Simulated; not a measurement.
# Effective band structure of GdTl3, part 2 of 2

Wanted: the spectral function A(k,E) of GdTl3 along the parent's path. Spin–orbit coupling is left out of the bands unless a step names it.

DFT, LDA+U, plane-wave PAW, default files, scalar-relativistic.

So far: Starting point; Effective bands.

### Step 2. Effective bands (continued)

Peaks of A(k,E) at the labelled points: for each region the eleven nearest the zero at most, each over 6 % of that point's highest, and the highest may be left out; weight and spread sum the levels within three half widths or 0.3 eV, so near peaks share levels. Peaks of the spectral function, the first 40 of 58 rows:

```
point  weight on  E (eV)  A (1/eV)  weight near the peak  rms spread of levels (eV)
    Γ      total   -8.53     11.01                  1.75                      0.004
    Γ      total   -1.27     0.755                 0.145                      0.024
    Γ      total    1.97     4.344                 1.237                      0.126
    Γ      total    2.23     4.059                 1.511                      0.199
    Γ      total    2.59     6.665                  1.98                      0.116
    Γ      total    2.81     4.486                  1.98                      0.116
    Γ      total    3.19     1.919                 0.376                      0.069
    Γ      total    3.35     0.913                 0.476                      0.178
    X      total   -8.53     11.01                  1.75                      0.004
    X      total   -4.01     5.683                 1.295                      0.034
    X      total   -3.97     5.681                 1.295                      0.034
    X      total   -1.27     10.08                 1.952                      0.024
    X      total    1.97     5.192                 1.588                      0.126
    X      total    2.23     5.591                  1.83                      0.183
    X      total    2.57     7.477                  2.34                      0.119
    X      total    2.81     5.576                  2.34                      0.119
    X      total    3.19      3.95                 0.875                      0.074
    X      total    3.35      2.41                 1.175                      0.185
    U      total   -1.05     9.168                 2.773                      0.084
    U      total   -0.91     6.972                 3.395                      0.158
    U      total   -0.87     7.028                 3.395                      0.158
    U      total   -0.61     4.307                 1.359                      0.122
    U      total    0.45     0.847                 0.128                          0
    U      total    0.85     0.741                 0.107                          0
    U      total    1.29     0.963                  0.14                          0
    U      total    1.67     0.804                 0.362                      0.119
    U      total    1.95     1.739                 0.534                      0.185
    U      total    2.21      1.41                 1.039                      0.238
    U      total    2.53     8.047                 1.854                      0.046
    K      total   -1.05     9.168                 2.773                      0.084
    K      total   -0.91     6.972                 3.395                      0.158
    K      total   -0.87     7.028                 3.395                      0.158
    K      total   -0.61     4.307                 1.359                      0.122
    K      total    0.45     0.847                 0.128                          0
    K      total    0.85     0.741                 0.107                          0
    K      total    1.29     0.963                  0.14                          0
    K      total    1.67     0.804                 0.362                      0.119
    K      total    1.95     1.739                 0.534                      0.185
    K      total    2.21      1.41                 1.039                      0.238
    K      total    2.53     8.047                 1.854                      0.046
```

The DOS has structure finer than the step of the table below, so its rows give means over 1 eV, whole bins alone (the curve runs from -24.6 to 3.17 eV). Peaks (eV: height): total -23.1: 30, -11.3: 53.7, -8.5: 68.7, 2.6: 32.3; Tl 5d -11.6: 35.4, -11.3: 53.1; Gd 4f -8.5: 67.5, 2.6: 28.9; Tl 6p -1.1: 2.03, 0.7: 1.26, 2.1: 1.28, 2.9: 1.04; Tl 6s -8.3: 0.565, -5.9: 1.39, 0.7: 0.430, 2.9: 0.485.

* holds the states left over by the projection beside any projected weight of its own. The DOS by E, zero at the Fermi level; means over each step; 7 of 9 lines; values in states/eV/cell:

| E (eV) | total | Tl 5d | Gd 4f | Tl 6p | Tl 6s | Gd 5d | Gd 6s |
| --- | --- | --- | --- | --- | --- | --- | --- |
| -24 | 0 | 0 | 0 | 0 | 0 | 0 | 0 |
| -23 | 3.00 | 0.00367 | 0 | 0.0535 | 0.00512 | 7.1e-4 | 5.0e-4 |
| -22 | 0 | 0 | 0 | 0 | 0 | 0 | 0 |
| -21 | 3.00 | 0.00653 | 0 | 0.0709 | 0.00764 | 9.5e-4 | 7.8e-4 |
| -20 | 0 | 0 | 0 | 0 | 0 | 0 | 0 |
| -19 | 0 | 0 | 0 | 0 | 0 | 0 | 0 |
| -18 | 0 | 0 | 0 | 0 | 0 | 0 | 0 |
| -17 | 0 | 0 | 0 | 0 | 0 | 0 | 0 |
| -16 | 0 | 0 | 0 | 0 | 0 | 0 | 0 |
| -15 | 0 | 0 | 0 | 0 | 0 | 0 | 0 |
| -14 | 0 | 0 | 0 | 0 | 0 | 0 | 0 |
| -13 | 0 | 0 | 0 | 0 | 0 | 0 | 0 |
| -12 | 11.8 | 11.6 | 0.00612 | 0.0811 | 0.0753 | 0.0617 | 0.0174 |
| -11 | 18.2 | 18.0 | 0.0113 | 0.0885 | 0.0368 | 0.0589 | 0.00778 |
| -10 | 0.143 | 0.00204 | 7.8e-5 | 0.0268 | 0.0801 | 4.5e-4 | 0.0330 |
| -9 | 5.00 | 0.0240 | 4.34 | 0.201 | 0.344 | 0.0131 | 0.0650 |
| -8 | 3.54 | 0.0304 | 2.64 | 0.293 | 0.478 | 0.0622 | 0.0215 |
| -7 | 0.869 | 0.0256 | 0.00166 | 0.270 | 0.455 | 0.0758 | 0.0322 |
| -6 | 1.82 | 0.0756 | 0.00361 | 0.388 | 1.13 | 0.183 | 0.0211 |
| -5 | 1.13 | 0.0319 | 0.00280 | 0.208 | 0.730 | 0.149 | 0.00588 |
| -4 | 0.503 | 0.0113 | 0.00165 | 0.0531 | 0.368 | 0.0656 | 7.1e-4 |
| -3 | 0.566 | 0.00640 | 6.6e-4 | 0.392 | 0.0332 | 0.0801 | 0.0460 |
| -2 | 1.60 | 0.0205 | 0.00298 | 1.10 | 0.111 | 0.285 | 0.0630 |
| -1 | 2.77 | 0.0426 | 0.00661 | 1.62 | 0.130 | 0.918 | 0.0250 |
| 0 | 1.94 | 0.0291 | 0.0143 | 0.936 | 0.222 | 0.682 | 0.0312 |
| 1 | 1.95 | 0.0248 | 0.0536 | 0.826 | 0.253 | 0.710 | 0.0472 |
| 2 | 5.61 | 0.0340 | 2.40 | 0.994 | 0.297 | 1.72 | 0.0859 |

This run's widths, added to any smearing of the DOS itself: Gaussian 0.2 eV, Lorentzian 0.1 eV plus 0.03 an eV of depth. Intensity against binding energy, zero at the Fermi level; values in % of the maximum within 13 eV:

```csv
binding energy (eV),21.2 eV,40.8 eV,1486.7 eV,2150 eV,8047.8 eV
0,37.4,0.414,0.740,0.687,0.866
2,34.5,0.434,0.797,0.781,1.21
4,9.08,0.280,0.594,0.575,0.971
6,24.7,0.787,1.68,1.63,2.77
8,13.3,1.30,6.28,3.96,2.19
10,1.51,4.70,5.35,5.06,4.89
12,-,36.7,36.8,36.8,36.8
14,-,1.34,1.40,1.38,1.39
16,-,0.435,0.490,0.481,0.512
18,-,0.251,0.345,0.345,0.439
20,-,0.496,1.09,1.14,1.87
22,-,0.579,1.36,1.43,2.41
24,-,0.485,1.16,1.21,2.05
```

Maxima picked by a test of local sharpness, so broad peaks and shoulders can be missing; peaks within 0.45 eV of a curve's cut are left out. Valence peaks, by row:

```csv
photon energy (eV),binding energy (eV),height (% of the maximum within 13 eV),main shell,its share (%)
21.2,8.5,28.56,Gd 4f,70.88
21.2,5.9,25.57,Gd 5d,62.42
21.2,1.05,100,Gd 5d,77.51
21.2,0.45,85.67,Gd 5d,82.24
40.8,11.4,100,Tl 5d,99.9
40.8,8.55,4.016,Gd 4f,67.68
1487,23.15,5.684,Gd 5p,98.34
1487,20.9,6.163,Gd 5p,97.62
1487,11.4,100,Tl 5d,99.57
1487,8.55,37.81,Gd 4f,95.82
2150,23.15,5.98,Gd 5p,98.44
2150,20.9,6.48,Gd 5p,97.77
2150,11.4,100,Tl 5d,99.68
2150,8.55,20.98,Gd 4f,92.3
8048,23.15,10.28,Gd 5p,98.92
8048,20.9,11.12,Gd 5p,98.47
8048,11.4,100,Tl 5d,99.65
8048,8.55,4.756,Gd 4f,54.01
```

Sums over each group's atoms; left-over states aren't shared out by site. Site centres, by row:

```csv
group,element,shell,occupied states,centre of occupied part (eV),centre up to the window's top (eV)
Tl1,Tl,6s,4.088,-6.08,-4.579
Tl1,Tl,6p,5.382,-3.642,-1.814
Tl1,Tl,5d,29.83,-11.36,-11.32
Gd4,Gd,6s,0.3544,-5.859,-2.529
Gd4,Gd,5p,5.847,-22.03,-22.03
Gd4,Gd,5d,2.376,-2.721,0.3537
Gd4,Gd,4f,7.019,-8.509,-3.076
```

Recipe: projected DOS times atomic cross section and asymmetry factor (linear light, 54.7° from the polarisation), occupied states only, Fermi edge at 77 K, a Lorentzian width of 0.1 eV growing by 0.03 eV per eV of binding energy, and a resolution of 0.2 eV. Curves are cut 10 eV under the photon energy, above any shell that the free atom's threshold puts out of reach, or at the lower edge of the window: 10.3 eV at 21.2 eV, 24.6 eV at 40.8 eV, 24.6 eV at 1486.7 eV, 24.6 eV at 2150 eV and 24.6 eV at 8047.8 eV. A star in tables and legends marks shells that hold the states left over by the projection (0.1 % of the filled ones), a stand-in for orbitals that the files don't project on. Matrix elements of the solid and inelastic losses aren't modelled, nor non-dipole terms, which matter above 3 keV.

How the area divides among the shells (%):

| shell | 21.2 eV | 40.8 eV | 1486.7 eV | 2150 eV | 8047.8 eV |
| --- | --- | --- | --- | --- | --- |
| Tl 6s | 6.3 | 0.1 | 1.3 | 1.5 | 4.1 |
| Tl 6p | 23.4 | 0.4 | 0.8 | 0.9 | 2.2 |
| Tl 5d | 0.0 | 92.9 | 73.3 | 78.3 | 75.9 |
| Gd 5p | 0.0 | 4.1 | 8.4 | 9.4 | 15.8 |
| Gd 5d | 65.2 | 1.1 | 1.4 | 1.3 | 0.8 |
| Gd 4f | 4.9 | 1.4 | 14.8 | 8.5 | 1.1 |

Cross sections used, in Mb an electron:

```
shell  21.2 eV  40.8 eV  1486.7 eV  2150 eV  8047.8 eV
Tl 6s     0.21    0.022     4.1e-4   2.3e-4     2.2e-5
Tl 6p     0.60     0.11     1.9e-4   1.1e-4     8.7e-6
Tl 5d        -      4.7     0.0032   0.0016     5.6e-5
Gd 5p        -      1.1     0.0019   1.0e-3     6.0e-5
Gd 5d      3.8     0.69     7.8e-4   3.3e-4     6.9e-6
Gd 4f    0.093     0.31     0.0028   7.4e-4     3.4e-6
```

States with weight above 0.08 nearest the zero at Γ of the zone, within the window kept, -9.0 to 3.5 eV (levels that the program groups as degenerate share a row):

```
E (eV)  weight, total  spin
 -8.53           0.76    up
 -8.53           0.26    up
  1.98           0.66    up
  2.23           0.58  down
  2.52           0.27  down
  2.54           0.30    up
  2.60           0.77  down
  2.81           0.63  down
  3.20           0.28  down
  3.35           0.10    up
```

States with weight above 0.08 nearest the zero at X of the zone, within the window kept, -9.0 to 3.5 eV (levels that the program groups as degenerate share a row):

```
E (eV)  weight, total  spin
 -1.30           0.98    up
 -1.25           0.97  down
  1.98           0.78    up
  2.23           0.81  down
  2.52           0.24  down
  2.54           0.57    up
  2.60           0.74  down
  2.81           0.79  down
  3.20           0.57  down
  3.35           0.30    up
```

States with weight above 0.08 nearest the zero at U of the zone, within the window kept, -9.0 to 3.5 eV (levels that the program groups as degenerate share a row):

```
E (eV)  weight, total  spin
 -1.07           0.39    up
 -1.05           0.71    up
 -1.02           0.36  down
 -0.92           0.58    up
 -0.86           0.74  down
 -0.61           0.62  down
  0.44           0.13    up
  0.86           0.11  down
  1.29           0.14    up
  1.68           0.11  down
```

States with weight above 0.08 nearest the zero at K of the zone, within the window kept, -9.0 to 3.5 eV (levels that the program groups as degenerate share a row):

```csv
E (eV),"weight, total",spin
-1.07,0.39,up
-1.05,0.71,up
-1.02,0.36,down
-0.92,0.58,up
-0.86,0.74,down
-0.61,0.62,down
0.44,0.13,up
0.86,0.11,down
1.29,0.14,up
1.68,0.11,down
```

At the Fermi level the DOS is 1.75 states/eV a cell, and on the broadened curves Tl 6p holds 51 % of the total there.

### Step 3. Outcome

* least gap of the main run, on its meshes and path: under 0.05 eV or none
* weight of the stored levels near the edges (6 eV each way at most) held by levels of under half a state: 73 %, in 19.0 levels a point
* strongest listed peak within 13 eV of the zero, at 1486.7 eV: 11.4 eV binding, mostly Tl 5d
* strongest listed peak within 13 eV of the zero, at 21.2 eV: 1.1 eV binding, mostly Gd 5d
* Tl 5d centre of the filled part: -11.36 eV (9.9 states an atom)

In GdTl3, 6 % of the unfolded weight of the stored levels near the edges (6 eV each way at most) lies in levels of weight 0.8 or more, which follow one band of the small cell, and 73 % in levels under 0.5; close or degenerate levels can share a band's weight without a visible splitting, and the cell has no clear gap on its mesh. At 21.2 eV the valence spectrum has its highest listed peaks within 9.85 eV at 0.5 eV (Gd 5d), 1.1 eV (Gd 5d), 5.9 eV (Gd 5d) and 8.5 eV (Gd 4f). At 1486.7 eV the valence spectrum has its highest listed peaks within 13 eV at 8.6 eV (Gd 4f) and 11.4 eV (Tl 5d). The shell named is the one with most of the intensity, cross sections included, not always the one with most states there. The state is magnetic, reached from one typed start; no other magnetic start was tried. Band theory can't give the multiplets or the screened and unscreened peaks that open f shells show in photoemission, so the f part is a rough guide. Spin–orbit coupling is left out, which matters for the heavy atoms here. The small cell is a construct: the lattice that results if the sites told apart by the superstructure are taken as alike. No such crystal need exist. Point labels of the unfolded spectra are those of the small cell's ideal zone; band tables of other cells use their own zones, and a strained cell shifts the points a little. In an ordered cell, fractional weights come from the new period, which folds the small cell's bands onto each other and mixes them.

Cost of the run (SCF, states at listed k-points, bands and DOS, LDA+U, spin-polarised, GdTl3, 4 atoms, k-mesh 8×8×8, cutoff 420 eV, dense mesh 10×10×10): 39 s of wall time on 2 threads of Arm Neoverse V1, shared host.

[Logs are printed without paths, hosts, clocks, repeated set-up lines and the standing remarks that a program may print on its own settings, such as how far it seeks lower states.]

[Hosts, paths, dates, database ids (printed as entryN), source tags and the programs' standing remarks are cut or masked in the printed files.]

[Maps of the electrostatic potential energy from the program leave out the sawtooth potential of an applied field or a dipole correction, so their vacuum need not be flat; work functions include it.]
